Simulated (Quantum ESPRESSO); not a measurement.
## LaFeO3: energy over the lowest against total spin moment, fitted and tested on a withheld row

The database entry behind the starting cell is an old determination (1943), so it need not match the best structure at ambient conditions.

System: LaFeO3, 1 La, 1 Fe and 3 O in the cell, space group Pm-3m. Cell as run: a = 3.890, b = 3.890, c = 3.890 Å, angles 90.0, 90.0, 90.0°, 5 atoms. From the study “Fixed-spin-moment curve of LaFeO3”.

Method: PBE; plane waves with GBRV 1.5 PBE potentials (Quantum ESPRESSO 7.5). Settings shared by all rows: cutoff 544.23 eV, 6×6×6 k-mesh, fermi-dirac occupations, smearing width 0.1 eV. The cell holds one seeded atom, so opposed orders, which may lie lower, cannot form in it. No Hubbard term acts here. In such compounds local and semilocal functionals without one often delocalise the d electrons, and can shrink or lose moments and miss the size, sign and order of the couplings.

Computed values, one withheld:

```
total spin moment (μB a cell)  energy over the lowest (meV a cell)
                            0                                667.4
                        0.738                                592.3
                        1.477                                389.4
                        2.215                                166.4
                        2.953                                    ?
                       3.2814                                  0.0
                        3.692                                 37.7
                         4.43                                338.6
```

**Question.** Choose a law, fit it, and give the withheld energy over the lowest (total spin moment = 2.953 μB a cell).

**Law.** Time reversal makes the energy at fixed moment even in the moment, so it is expanded as a Landau series in M². In symbols, E = c0 + c2 M² + c4 M⁴ + c6 M⁶, with energy over the lowest in meV a cell.

**Fit.** Least squares on 7 rows gives c0 = 665.153, c2 = -141.264, c4 = 8.5322 and c6 = -0.11129.

```
total spin moment (μB a cell)  computed     fit  computed − fit
                            0     667.4  665.15            2.25
                        0.738     592.3  590.73            1.57
                        1.477     389.4  396.43           -7.03
                        2.215     166.4  164.32            2.08
                       3.2814       0.0   -5.62            5.62
                        3.692      37.7   43.03           -5.33
                         4.43     338.6  337.76            0.84
```

The fit has a minimum at M = 3.22 μB a cell. Its quadratic term is negative, which makes M = 0 a maximum of the fitted curve.

**Prediction.** At total spin moment = 2.953 μB a cell the law predicts 8.31 meV a cell. The computed value is 23.4 meV a cell, 15.09 above the prediction. The row lies between fitted rows, so this is an interpolation. The miss is 3.6 times the rms residual of the fit, 4.18.

So the prediction fails: the law follows the fitted rows but not this one.

Measured cost of this study's runs, whether or not they are used above (Quantum ESPRESSO, whole script, PBE, spin-polarised, LaFeO3, 5 atoms, k-mesh 6×6×6, cutoff 544.2 eV): 8 runs, 31 to 48 s each, on 2 MPI ranks of Arm Neoverse V1, shared host.

[Logs and program files are shortened in this print: banners, set-up blocks, solver, clock and traceback lines can be left out without a mark of their own.]

[Logs are printed without paths, hosts, clocks, repeated set-up lines and the standing remarks that a program may print on its own settings, such as how far it seeks lower states.]

[Hosts, paths, dates, database ids (printed as entryN), source tags and the programs' standing remarks are cut or masked in the printed files.]

[Where a cell is said to come from a database of computed structures, the database is the Materials Project.]
